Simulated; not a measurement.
# Cl_N in GaN (P6_3mc), charge +2, part 2 of 2

How does the lattice of GaN (P6_3mc) respond to Cl_N at charge +2, and which states lie at the filling edge? The model is a cell of 72 host atoms with 1 N taken out and 1 Cl put in.

Plane-wave PAW DFT, r2SCAN; relaxation and single points of a defect supercell at fixed charge in a uniform background.

So far: Starting point; Relaxing the atoms, r2SCAN.

### 3. Levels and charges at this geometry

Level of this step: plane-wave PAW DFT, r2SCAN; single point of a charged defect supercell on the structure relaxed with r2SCAN; PAW set soft_1.

Defect states can disperse in a cell of this size, so the energy is taken again at a 2×2×2 shifted mesh, on the relaxed structure. This run also reports how far each state near the gap is spread.

The sampling is now a 2×2×2 shifted mesh.

The input, qp2.point/input.yaml:

```yaml
crystal:
  checkpoint: "../qp2.relax.run"
  host: checkpoint
total_charge: 2
basis:
  ecutwfc: 500
  xc_grid: 2
hamiltonian:
  xc: r2scan
  pseudopotentials: { kind: paw, paw: { folder: soft_1 } }
kpoints:
  mp_grid: { grid: [2, 2, 2], shift: [0.5, 0.5, 0.5] }
scf:
  occupations: { method: fermi_dirac, width: 0.01 }
  max_iter: 60
output:
  forces: true
  eigenvalues: true
  charged_corrections:
    epsilon: [5.83, 5.83, 6.02]
    static_epsilon: [10.1, 10.1, 11.19]
    defect_position: [0.555556, 0.444444, 0.437947]
  eigenstates: { localisation: true }
  populations: true
checkpoint:
  read: "../qp2.relax.run"
  write: "../qp2.point.run"
  compress: false
  write_wavefunctions: false
  write_every: 100000
```

Command:

```
dft run input.yaml --threads 4 --pin off --max-ram 15073MiB --backend cpu --events-out ev --progress --plain --runs-dir out
```

Numbers of over 12 decimals in the logs are rounded to 6 here.

What it wrote:

```text
[...]
crystal.checkpoint: the structure is that of <dir>, a `relax` run, at its step 6: its result, under r2scan at a charge of 2 e; 72 atoms read, 0 with a starting moment; crystal.structure_sha256 for this input is
[...]
Crystal: 72 atoms, lattice volume = 818.845 Å³
Basis set: ecut = 500 eV, 20899 PW (Γ), exchange–correlation on 144×144×160 points (8 copies of the dense FFT grid, shifted against one another)
Bands: 396, of which v1, the nominal top of the filled ones, is band 324 counted from 1 (323 counted from 0)
Symmetry: 1 space group operations
[...]
k-points: 4 of 8 (time reversal used)
[...]
SCF iter   7: F=-151069.287184 eV  HF=-151069.287184 eV  |F-HF|=2.66e-8  |Δ(HF+E_count)|=   8.80e-8  Δρ=2.31e-6  dr2=4.10e-8  dr2_τ=5.48e-9  ethr=1.54e-11  ⟨swp⟩=5.8  Hψ=5826  notcnv=0
SCF 1 converged in 7 iterations: F = -151069.287184 eV  dr2 = 4.10e-8
[...]
SCF converged after 7 iterations
Free energy (F): -151069.287184 eV
[...]
Internal energy: -151069.287184 eV  (E = F + TS)
E sigma→0 (E₀):  -151069.287184 eV
Fermi energy:    11.156938 eV
[...]
--- Forces (eV/Å), atoms counted from 1 ---
  atom   1  Ga    -0.01095624    -0.00389655     0.00859876
  atom   2  Ga     0.00986078    -0.01487176     0.00579578
  atom   3  N      0.02763016    -0.00653835     0.00738141
  [... 7 atoms left out ...]
  atom  11  N      0.02778498     0.02519577    -0.00098461
  [... 14 atoms left out ...]
  atom  26  Ga     0.01694501    -0.02118009     0.01970980
  atom  27  N      0.00215875    -0.00998961    -0.00246667
  [... 5 atoms left out ...]
  atom  33  Ga     0.00281677    -0.00177861    -0.00481051
  atom  34  Ga    -0.01004931     0.00180472    -0.00314471
  atom  35  Cl    -0.03259523     0.02050946    -0.04957402
  [... 22 atoms left out ...]
  atom  58  Ga     0.02686235    -0.00743877     0.01651242
  atom  59  N      0.00877661     0.00906510    -0.00012577
  [... 7 atoms left out ...]
  atom  67  N      0.02180948    -0.01817541     0.01009238
  [... 5 atoms left out ...]
  max |Σ_I F_I| component: 5.93e-3 eV/Å
[...]
F Makov-Payne    = n/a  (the rows are of the electrons' constant alone; dft place-levels tells what screens the charge)
[...]
--- Band table (eV) ---
[...]
[... further k-points left out ...]
--- Löwdin populations: 72 sites ---
  site symbol       q [e]
     0     Ga     12.1213
     1     Ga     12.1193
     2      N      5.8039
  [... 7 atoms left out ...]
    10      N      5.8039
  [... 14 atoms left out ...]
    25     Ga     12.1675
    26      N      5.8041
  [... 5 atoms left out ...]
    32     Ga     12.1566
    33     Ga     12.1668
    34     Cl      6.9095
  [... 22 atoms left out ...]
    57     Ga     12.1674
    58      N      5.8041
  [... 7 atoms left out ...]
    66      N      5.8038
  [... 5 atoms left out ...]
  spilling = 0.001734 (of n_electrons = 648.000000)
```

It took 84 s on 4 threads of Intel Xeon 6975P-C (Granite Rapids), shared host; peak memory 7.2 GiB.

Reading the cycles: dr2 is the Hartree energy of the density residual (eV), the measure of convergence; HF is the Harris–Foulkes estimate of the energy, which meets the free energy F at convergence.

Under r2SCAN at a 2×2×2 shifted mesh the largest force component on this structure is 0.05 eV/Å.

From eigenstates.tsv, first k-point; energies on the run's zero. The participation number counts the atoms that a state is spread over, of 72; bands count from 0.

```
spin  band  energy (eV)  occupation  participation  largest share on  share
both   318        8.917        2.00           42.1               N71   0.05
both   319        8.987        2.00           39.3               N31   0.06
both   320        9.014        2.00           43.7               N15   0.05
both   321        9.058        2.00           37.3               N44   0.04
both   322        9.260        2.00           43.4               N20   0.04
both   323        9.318        2.00           40.3               N23   0.05
both   324       13.413        0.00           65.1               N19   0.02
both   325       14.035        0.00           41.1              Ga26   0.07
both   326       14.198        0.00           49.6              Ga34   0.06
both   327       14.324        0.00           52.9              Ga33   0.05
both   328       14.405        0.00           47.6              Cl35   0.07
```

Under r2SCAN at the first k-point of a 2×2×2 shifted mesh, the highest filled state is spread over 40 of 72 atoms, and the lowest empty one, 4.09 eV above it, is spread over 65 of 72 atoms.

Löwdin populations of the atoms near the centre, and their excess over far atoms of the same element, which can also hold differences between inequivalent host sites (the log counts sites from 0):

```
atom  distance from the centre (Å)  electrons  excess
Cl35                          0.05      6.909       -
Ga26                          2.31     12.167   0.037
Ga58                          2.32     12.167   0.037
Ga34                          2.33     12.167   0.036
Ga33                          2.45     12.157   0.026
 N27                          3.19      5.804  -0.003
 N59                          3.19      5.804  -0.003
  N3                          3.20      5.804  -0.003
```

From the caveats of place-levels on the r2SCAN run of this state at a 2×2×2 shifted mesh, each cut to its opening words:

- charge +2: it parts from the run at its places by a charge that spreads by about 3.3 Å along one vector (1.4 Å or more is wide), by its potential at epsilon [5.83, 5.83, [...]
- charge +2: its alignment with the host at atomic sites is doubtful: the mean over the far sites moves by -0.0604 eV from their farther parts to their nearer, more than [...]
- charge +2: its displacements don't fall off away from the defect: farther atoms stand 0.018 Å off the host's places

### 4. Summary of results

| Item | Value |
| --- | --- |
| charge | +2 |
| total moment | none, the run has no spin polarisation |
| energy gained in the first finished relaxation of this state as set up | 9.04 eV, from the randomly displaced start |
| largest displacement from the ideal sites | 0.49 Å |
| neighbours of Cl35 | Ga 2.33, Ga 2.33, Ga 2.34, Ga 2.40, N 3.20, N 3.20, N 3.20, N 3.20, N 3.20, N 3.20, N 3.20, N 3.20, N 3.20 Å |
| move of Cl35 off its site | 0.04 Å |
| highest filled state at the first k-point | spread over 40 of 72 atoms |
| lowest empty state at the first k-point | 4.09 eV above it, spread over 65 of 72 atoms |

At charge +2 the cell relaxes by 9.04 eV from its start (a figure that depends in part on that start) in its first finished relaxation; after the last one (r2SCAN) atoms stand up to 0.49 Å from the ideal sites; at the first k-point the highest filled state is spread over 40 of 72 atoms and the lowest empty one lies 4.09 eV above it. place-levels (r2SCAN) holds charge +2 at 0 μB, and puts (+2/+1) at 2.39 eV (with band filling) above the valence top, with a gap of 2.35 eV. The energy fell by 9.036 eV from the randomly displaced start; against the sites as typed, Ga33 ends farthest off, by 0.49 Å, once the mean shift is taken out. Against a neutral run at the same places, place-levels reads the difference in charge as wide (3.29 Å where it is widest against the cell, wide from 1.43 Å); the carrier so read can be that of either run. Keep in mind: r2SCAN makes the gap too small and tends to spread out bound carriers.

[Logs are printed without paths, hosts, clocks, repeated set-up lines and the standing remarks that a program may print on its own settings, such as how far it seeks lower states.]

[Hosts, paths, dates, database ids (printed as entryN), source tags and the programs' standing remarks are cut or masked in the printed files.]

[A defect's name tells the site on which it was built; relaxed atoms can leave that site.]

[For some hosts the program warned that the k-mesh of the response run may be too coarse for force constants and the static dielectric constant; such warnings are not shown here.]
